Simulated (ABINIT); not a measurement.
# Excitons of CaF2 (Fluorite): kernels and approximations, part 2 of 4

Aim: the absorption spectrum of CaF2 (Fluorite) with electron-hole interaction, and what each part of the kernel does.

ABINIT 10.8.3; PBE and many-body steps on it, plane waves. Known limits of the many-body steps: not at the basis limit; bindings not settled in the k mesh.

So far. Step 4 (Self-energy, 6×6×6 mesh, 90 bands, screening to 149.7 …): The gap on the mesh goes from 7.33 eV to 10.26 eV, a correction of +2.93 eV. Step 5 (Excitons): The lowest state lies at 9.324 eV, 1.189 eV under the direct gap.

### Step 6. Triplet (no exchange term)

Level of this step: Bethe-Salpeter equation on PBE with a scissors shift, plane waves, norm-conserving pseudopotentials (ABINIT).

run.abi

```
acell 3*1.0 Angstrom
rprim 
  0.000000000000 2.731000000000 2.731000000000
  2.731000000000 0.000000000000 2.731000000000
  2.731000000000 2.731000000000 -0.000000000000
ntypat 2
znucl 20 9
natom 3
typat 1 2 2
xred 
  0.000000000000 0.000000000000 0.000000000000
  0.250000000000 0.250000000000 0.250000000000
  0.750000000000 0.750000000000 0.750000000000
pp_dirpath "pseudos"
pseudos "Ca.upf, F.upf"
ecut 36
ngkpt 6 6 6
nshiftk 1
shiftk 0 0 0
kptopt 1
chksymbreak 0
istwfk *1
occopt 1
irdwfk 1
optdriver 99
bs_calctype 1
mbpt_sciss 2.928 eV
bs_loband 10
nband 15
bs_exchange_term 0
bs_coulomb_term 11
bs_coupling 0
bs_algorithm 1
bs_freq_mesh 0 15 0.1 eV
zcut 0.15 eV
ecuteps 4
ecutwfn 18
inclvkb 2
irdscr 1
indata_prefix "in"
outdata_prefix "out"
tmpdata_prefix "tmp"
```

Started as:

```bash
> OMP_NUM_THREADS=1 mpirun -n 4 abinit run.abi > log
```

Numbers of over 12 decimals in the logs are rounded to 6 here.

What it wrote:

```text
.Version 10.8.3 of ABINIT. v10.8.2 released Aug 2026.

 Symmetries : space group Fm -3 m (#225); Bravais cF (face-center cubic)
[... echo of the input left out ...]
== DATASET  1 ==================================================================
-   mpi_nproc: 4, omp_nthreads: 1 (-1 if OMP is not activated)

--- !DatasetInfo
iteration_state: {dtset: 1, }
dimensions: {natom: 3, nkpt: 16, mband: 15, nsppol: 1, nspinor: 1, nspden: 1, mpw: 1018, }
cutoff_energies: {ecut:  18.0, pawecutdg:  -1.0, }
electrons: {nelect:   2.40000000E+01, charge:   0.00000000E+00, occopt:   1.00000000E+00, tsmear:   1.00000000E-02, }

 Exciton: Calculation of dielectric properties by solving the Bethe-Salpeter equation
 in frequency domain and reciprocal space on a transitions basis set.
 Based on a program developed by L. Reining, V. Olevano, F. Sottile,
 S. Albrecht, and G. Onida. Incorporated in ABINIT by M. Giantomassi.

.Using double precision arithmetic ; gwpc =  8

[... cell and pseudopotentials left out ...]
--------------------------------------------------------------------------------

 ==== K-mesh for the wavefunctions ====
 Number of points in the irreducible wedge :    16
[... list of points left out ...]
 Together with 48 symmetry operations and time-reversal symmetry
 yields   216 points in the full Brillouin Zone.

 ==== Q-mesh for the screening function ====
 Number of points in the irreducible wedge :    16
[... list of points left out ...]
 Together with 48 symmetry operations and time-reversal symmetry
 yields   216 points in the full Brillouin Zone.

 vcoul_init : cutoff-mode = AUXILIARY_FUNCTION
 q-points for optical limit:   1
     1)      0.000010    0.000020    0.000030
 setmesh: FFT mesh size selected  =    24x   24x   24
[...]
average of density, n =  0.087168
 r_s =    1.3991
 omega_plasma =   28.4796 [eV]

. Writing resonant excitonic Hamiltonian on file out_BSR; file size=   0.03 [Gb].
 Direct diagonalization of the resonant excitonic Hamiltonian, Matrix size= 1944
. Using LAPACK sequential version.
 Excitonic eigenvalues in eV up to n=   32
   9.29637   9.29913   9.30011   9.70397   9.72643   9.76924   9.78601   9.79542
   9.80420   9.88410   9.88559   9.90324   9.94670   9.94959   9.98354  10.11761
  10.12183  10.13736  10.14407  10.20674  10.22204  10.24026  10.26263  10.27349
  10.27599  10.29629  10.30205  10.30521  10.31149  10.31859  10.31987  10.32015

 First excitonic eigenvalue=    9.30 [eV]
 Last  excitonic eigenvalue=   13.06 [eV]

 GW  direct gap      10.51  0.00 [eV]
 EXC direct gap       9.30  0.00 [eV]
 EXC binding energy   1.22  0.00 [eV]

 Excitonic eigenvalues up to the GW energy gap [eV]
  1 (  9.30  0.00)
  2 (  9.30  0.00)
  3 (  9.30  0.00)
[...]
55 ( 10.50  0.00)
 56 ( 10.51  0.00)

 Macroscopic dielectric function:
 omega [eV] <KS_RPA_nlf>  <GW_RPA_nlf>  <BSE>
   0.0000   1.3264   0.0000   1.2512   0.0000   1.2991   0.0000
   0.1000   1.3265   0.0001   1.2512   0.0000   1.2991   0.0001
   0.2000   1.3266   0.0002   1.2513   0.0001   1.2992   0.0002
[...]
0.8000   1.3287   0.0008   1.2522   0.0004   1.3008   0.0007
   0.9000   1.3292   0.0009   1.2525   0.0004   1.3013   0.0007

 Writing KS-RPA macroscopic dielectric function without local fields to file: out_RPA_NLF_MDF
 Writing GW-RPA macroscopic dielectric function without local fields to file: out_GW_NLF_MDF
 Writing EXC Macroscopic dielectric function to file: out_EXC_MDF

== END DATASET(S) ==============================================================
================================================================================

 -outvars: echo values of variables after computation  --------
           etotal      0.0000000000E+00
            nband          15
             nkpt          16
          spgroup         225
 [... the other variables as echoed above ...]

 Calculation completed.
```

Elapsed: 1.8 min, on 4 MPI ranks of Arm Neoverse V2, shared host; peak memory 0.46 GiB; 7.1 min of CPU time.

The lowest triplet lies at 9.296 eV; without spin-orbit coupling triplets are dark, so no spectrum is read.

### Step 7. Beyond Tamm-Dancoff

run.abi: that of step 6 with these lines changed.

```diff
@@ -28,6 +28,6 @@
 bs_loband 10
-nband 15
-bs_exchange_term 0
+nband 14
+bs_exchange_term 1
 bs_coulomb_term 11
-bs_coupling 0
+bs_coupling 1
 bs_algorithm 1
```

What it wrote:

```text
.Version 10.8.3 of ABINIT. v10.8.2 released Aug 2026.

 Symmetries : space group Fm -3 m (#225); Bravais cF (face-center cubic)
[... echo of the input left out ...]
== DATASET  1 ==================================================================
-   mpi_nproc: 4, omp_nthreads: 1 (-1 if OMP is not activated)

--- !DatasetInfo
iteration_state: {dtset: 1, }
dimensions: {natom: 3, nkpt: 16, mband: 14, nsppol: 1, nspinor: 1, nspden: 1, mpw: 1018, }
cutoff_energies: {ecut:  18.0, pawecutdg:  -1.0, }
electrons: {nelect:   2.40000000E+01, charge:   0.00000000E+00, occopt:   1.00000000E+00, tsmear:   1.00000000E-02, }

 Exciton: Calculation of dielectric properties by solving the Bethe-Salpeter equation
 in frequency domain and reciprocal space on a transitions basis set.
 Based on a program developed by L. Reining, V. Olevano, F. Sottile,
 S. Albrecht, and G. Onida. Incorporated in ABINIT by M. Giantomassi.

.Using double precision arithmetic ; gwpc =  8

[... cell and pseudopotentials left out ...]
--------------------------------------------------------------------------------

 ==== K-mesh for the wavefunctions ====
 Number of points in the irreducible wedge :    16
[... list of points left out ...]
 Together with 48 symmetry operations and time-reversal symmetry
 yields   216 points in the full Brillouin Zone.

 ==== Q-mesh for the screening function ====
 Number of points in the irreducible wedge :    16
[... list of points left out ...]
 Together with 48 symmetry operations and time-reversal symmetry
 yields   216 points in the full Brillouin Zone.

 vcoul_init : cutoff-mode = AUXILIARY_FUNCTION
 q-points for optical limit:   1
     1)      0.000010    0.000020    0.000030
 setmesh: FFT mesh size selected  =    24x   24x   24
[...]
q = (  0.000000  0.000000  0.948440) [r.l.u.]
 q = (  0.000000  0.821374  0.821374) [r.l.u.]
 q = (  0.821374  0.000000  0.821374) [r.l.u.]
 q = (  0.821374  0.821374  0.000000) [r.l.u.]
 Number of electrons calculated from density =   23.9634; Expected =   24.0000
 average of density, n =  0.087168
 r_s =    1.3991
 omega_plasma =   28.4796 [eV]

. Writing resonant excitonic Hamiltonian on file out_BSR; file size=   0.01 [Gb].
. Writing coupling excitonic Hamiltonian on file out_BSC; file size=   0.01 [Gb].
. Direct diagonalization of the full excitonic Hamiltonian, Matrix size= 2592
. Using LAPACK sequential version to solve FHv = ev with H positive definite.
 First excitonic eigenvalue:    9.37 [eV].
 Last  excitonic eigenvalue:   12.79 [eV].

 GW  direct gap      10.51  0.00 [eV]
 EXC direct gap       9.37  0.00 [eV]
 EXC binding energy   1.14  0.00 [eV]

 Excitonic eigenvalues up to the GW energy gap [eV]
*** (  9.37  0.00)
*** (  9.37  0.00)
*** (  9.37  0.00)
[...]
*** ( 10.50  0.00)
*** ( 10.50  0.00)

 Macroscopic dielectric function:
 omega [eV] <KS_RPA_nlf>  <GW_RPA_nlf>  <BSE>
   0.0000   1.1783   0.0000   1.1359   0.0000   1.1567  -0.0000
   0.1000   1.1783   0.0001   1.1359   0.0000   1.1567   0.0000
   0.2000   1.1783   0.0001   1.1360   0.0001   1.1567   0.0001
[...]
0.8000   1.1796   0.0005   1.1365   0.0002   1.1576   0.0003
   0.9000   1.1799   0.0006   1.1366   0.0002   1.1578   0.0004

 Writing KS-RPA macroscopic dielectric function without local fields to file: out_RPA_NLF_MDF
 Writing GW-RPA macroscopic dielectric function without local fields to file: out_GW_NLF_MDF
 Writing EXC Macroscopic dielectric function to file: out_EXC_MDF

== END DATASET(S) ==============================================================
================================================================================

 -outvars: echo values of variables after computation  --------
           etotal      0.0000000000E+00
            nband          14
             nkpt          16
          spgroup         225
 [... the other variables as echoed above ...]

 Calculation completed.
```

It took 2.4 min on 4 MPI ranks; peak memory 0.61 GiB; 9.5 min of CPU time.

This step gave:

* direct gap of the transition levels: 10.51 eV
* transitions in the window: 1296
* lowest state: 9.37 eV
* binding of the lowest state below the direct gap: 1.143 eV
* Coulomb term of one mesh cell: 0.9084 eV

The binding is 1.3 times the screened Coulomb term of one mesh cell (0.91 eV), so it is not shown settled.

The lowest state lies at 9.370 eV, 1.143 eV under the direct gap.

The ε₂ has structure finer than the step of the table below, so its rows give means over 0.5 eV, whole bins alone (the curve runs from 0 to 15 eV). Peaks (eV: height): BSE 9.40: 1.29, 10.00: 0.708, 11.30: 1.07, 11.80: 1.11; no electron-hole interaction 11.30: 0.976, 12.80: 2.02; Kohn-Sham, no shift 8.40: 1.02, 9.90: 2.06.

Mean over the three Cartesian directions of q; broadening 0.15 eV; transition window only. Limits: finite bands, cutoff and mesh; exciton not shown settled in the k mesh. ε₂ against photon energy; means over each step:

```
photon energy (eV)      BSE  no electron-hole interaction  Kohn-Sham, no shift
               0.5   2.1e-4                        1.4e-4               3.0e-4
               1.0   4.2e-4                        2.6e-4               6.3e-4
               1.5   6.6e-4                        4.2e-4               9.6e-4
               2.0   9.1e-4                        5.6e-4              0.00135
               2.5  0.00119                        7.4e-4              0.00178
               3.0  0.00151                        9.2e-4              0.00230
               3.5  0.00188                       0.00112              0.00294
               4.0  0.00234                       0.00136              0.00375
               4.5  0.00289                       0.00162              0.00482
               5.0  0.00361                       0.00194              0.00629
               5.5  0.00455                       0.00234              0.00844
               6.0  0.00584                       0.00283               0.0119
               6.5  0.00774                       0.00344               0.0182
               7.0   0.0107                       0.00424               0.0348
               7.5   0.0158                       0.00532                0.122
               8.0   0.0264                       0.00683                0.237
               8.5   0.0571                       0.00911                0.724
               9.0    0.297                        0.0128                0.546
               9.5    0.802                        0.0198                 1.10
              10.0    0.543                        0.0405                 1.53
              10.5    0.400                         0.133                0.582
              11.0    0.858                         0.316                0.133
              11.5    0.933                         0.689               0.0456
              12.0    0.783                         0.607               0.0250
              12.5    0.278                          1.22               0.0161
              13.0   0.0820                          1.42               0.0113
              13.5   0.0297                         0.487              0.00836
              14.0   0.0174                         0.107              0.00644
              14.5   0.0117                        0.0413              0.00512
```

### Step 8. RPA with local fields (no direct term)

run.abi: that of step 7 with these lines changed.

```diff
@@ -28,8 +28,8 @@
 bs_loband 10
-nband 14
+nband 15
 bs_exchange_term 1
-bs_coulomb_term 11
-bs_coupling 1
-bs_algorithm 1
-bs_freq_mesh 0 15 0.1 eV
+bs_coulomb_term 0
+bs_coupling 0
+bs_algorithm 2
+bs_freq_mesh 0 17 0.1 eV
 zcut 0.15 eV
@@ -39,2 +39,4 @@
 irdscr 1
+bs_haydock_niter 300
+bs_haydock_tol -0.02 0
 indata_prefix "in"
```

What it wrote:

```text
.Version 10.8.3 of ABINIT. v10.8.2 released Aug 2026.

 Symmetries : space group Fm -3 m (#225); Bravais cF (face-center cubic)
[... echo of the input left out ...]
== DATASET  1 ==================================================================
-   mpi_nproc: 4, omp_nthreads: 1 (-1 if OMP is not activated)

--- !DatasetInfo
iteration_state: {dtset: 1, }
dimensions: {natom: 3, nkpt: 16, mband: 15, nsppol: 1, nspinor: 1, nspden: 1, mpw: 1018, }
cutoff_energies: {ecut:  18.0, pawecutdg:  -1.0, }
[...]
0.1000   1.3265   0.0001   1.2512   0.0000   1.0853   0.0008
   0.2000   1.3266   0.0002   1.2513   0.0001   1.0853   0.0017
[...]
0.8000   1.3287   0.0008   1.2522   0.0004   1.0853   0.0068
   0.9000   1.3292   0.0009   1.2525   0.0004   1.0853   0.0077

== END DATASET(S) ==============================================================
================================================================================

 -outvars: echo values of variables after computation  --------
           etotal      0.0000000000E+00
            nband          15
             nkpt          16
          spgroup         225
 [... the other variables as echoed above ...]

 Calculation completed.
```

The job ended after 4.3 s (4 MPI ranks; peak memory 0.38 GiB).

Numbers from this step:

- direct gap of the transition levels: 10.51 eV
- transitions in the window: 1944

### Step 9. Dielectric constant by perturbation theory

The response to a uniform field gives ε∞, a yardstick for the screening that GW builds on its mesh.

This step: DFT, PBE, linear response to an electric field, plane waves, norm-conserving pseudopotentials.

run.abi

```
acell 3*1.0 Angstrom
rprim 
  0.000000000000 2.731000000000 2.731000000000
  2.731000000000 0.000000000000 2.731000000000
  2.731000000000 2.731000000000 -0.000000000000
ntypat 2
znucl 20 9
natom 3
typat 1 2 2
xred 
  0.000000000000 0.000000000000 0.000000000000
  0.250000000000 0.250000000000 0.250000000000
  0.750000000000 0.750000000000 0.750000000000
pp_dirpath "pseudos"
pseudos "Ca.upf, F.upf"
ecut 36
ngkpt 8 8 8
nshiftk 1
shiftk 0.5 0.5 0.5
chksymbreak 0
ndtset 3
nband 12
occopt 1
istwfk *1
nstep 60
tolwfr1 1e-18
iscf2 -3
rfelfd2 2
kptopt2 2
getwfk2 1
tolwfr2 1e-18
rfelfd3 3
kptopt3 2
getwfk3 1
getddk3 2
tolvrs3 1e-08
rfdir 1 1 1
nqpt2 1
nqpt3 1
qpt 0 0 0
prtwf3 0
prtden 0
optforces1 0
optstress1 0
kptopt1 1
indata_prefix "in"
outdata_prefix "out"
tmpdata_prefix "tmp"
```

What it wrote:

```text
.Version 10.8.3 of ABINIT. v10.8.2 released Aug 2026.

 DATASET    1 : space group Fm -3 m (#225); Bravais cF (face-center cubic)
[... echo of the input left out ...]
== DATASET  1 ==================================================================
-   mpi_nproc: 4, omp_nthreads: 1 (-1 if OMP is not activated)

--- !DatasetInfo
iteration_state: {dtset: 1, }
dimensions: {natom: 3, nkpt: 60, mband: 12, nsppol: 1, nspinor: 1, nspden: 1, mpw: 2848, }
cutoff_energies: {ecut:  36.0, pawecutdg:  -1.0, }
[...]
(from electric field response)
   if specified in the inputs, charge neutrality has been imposed
     j1       j2             matrix element
  dir pert dir pert     real part    imaginary part

[...]
2    3   3    5        -0.0000000000         0.0000000000
   3    3   3    5        -1.1847091023         0.0000000000

== END DATASET(S) ==============================================================
================================================================================

 -outvars: echo values of variables after computation  --------
          spgroup         225
 [... the other variables as echoed above ...]

 Calculation completed.
```

The job ended after 4.6 min (4 MPI ranks; peak memory 0.74 GiB; 18 min of CPU time).

The field response gives a mean ε∞ of 2.27, which the model screening below takes as its input.

[end of part 2 of 4]

[Paths, hosts, dates, memory and timing lines, banners, echoed tables and standing remarks are left out of the program output.]

[Logs are printed without paths, hosts, clocks, repeated set-up lines and the standing remarks that a program may print on its own settings, such as how far it seeks lower states.]

[Runs of the session that timed out or met a known fault of the program may be left out.]

[Hosts, paths, dates, database ids (printed as entryN), source tags and the programs' standing remarks are cut or masked in the printed files.]

[G0W0 gaps are taken among the corrected bands and points alone; a level outside them can change the order at an edge.]

[Where the unnamed code stands beside ABINIT at settings called matched, ABINIT's density can come from a denser mesh and the files from another edition; pairs whose starting gaps differed by over 0.03 eV were left out, so agreement reads better than it is.]
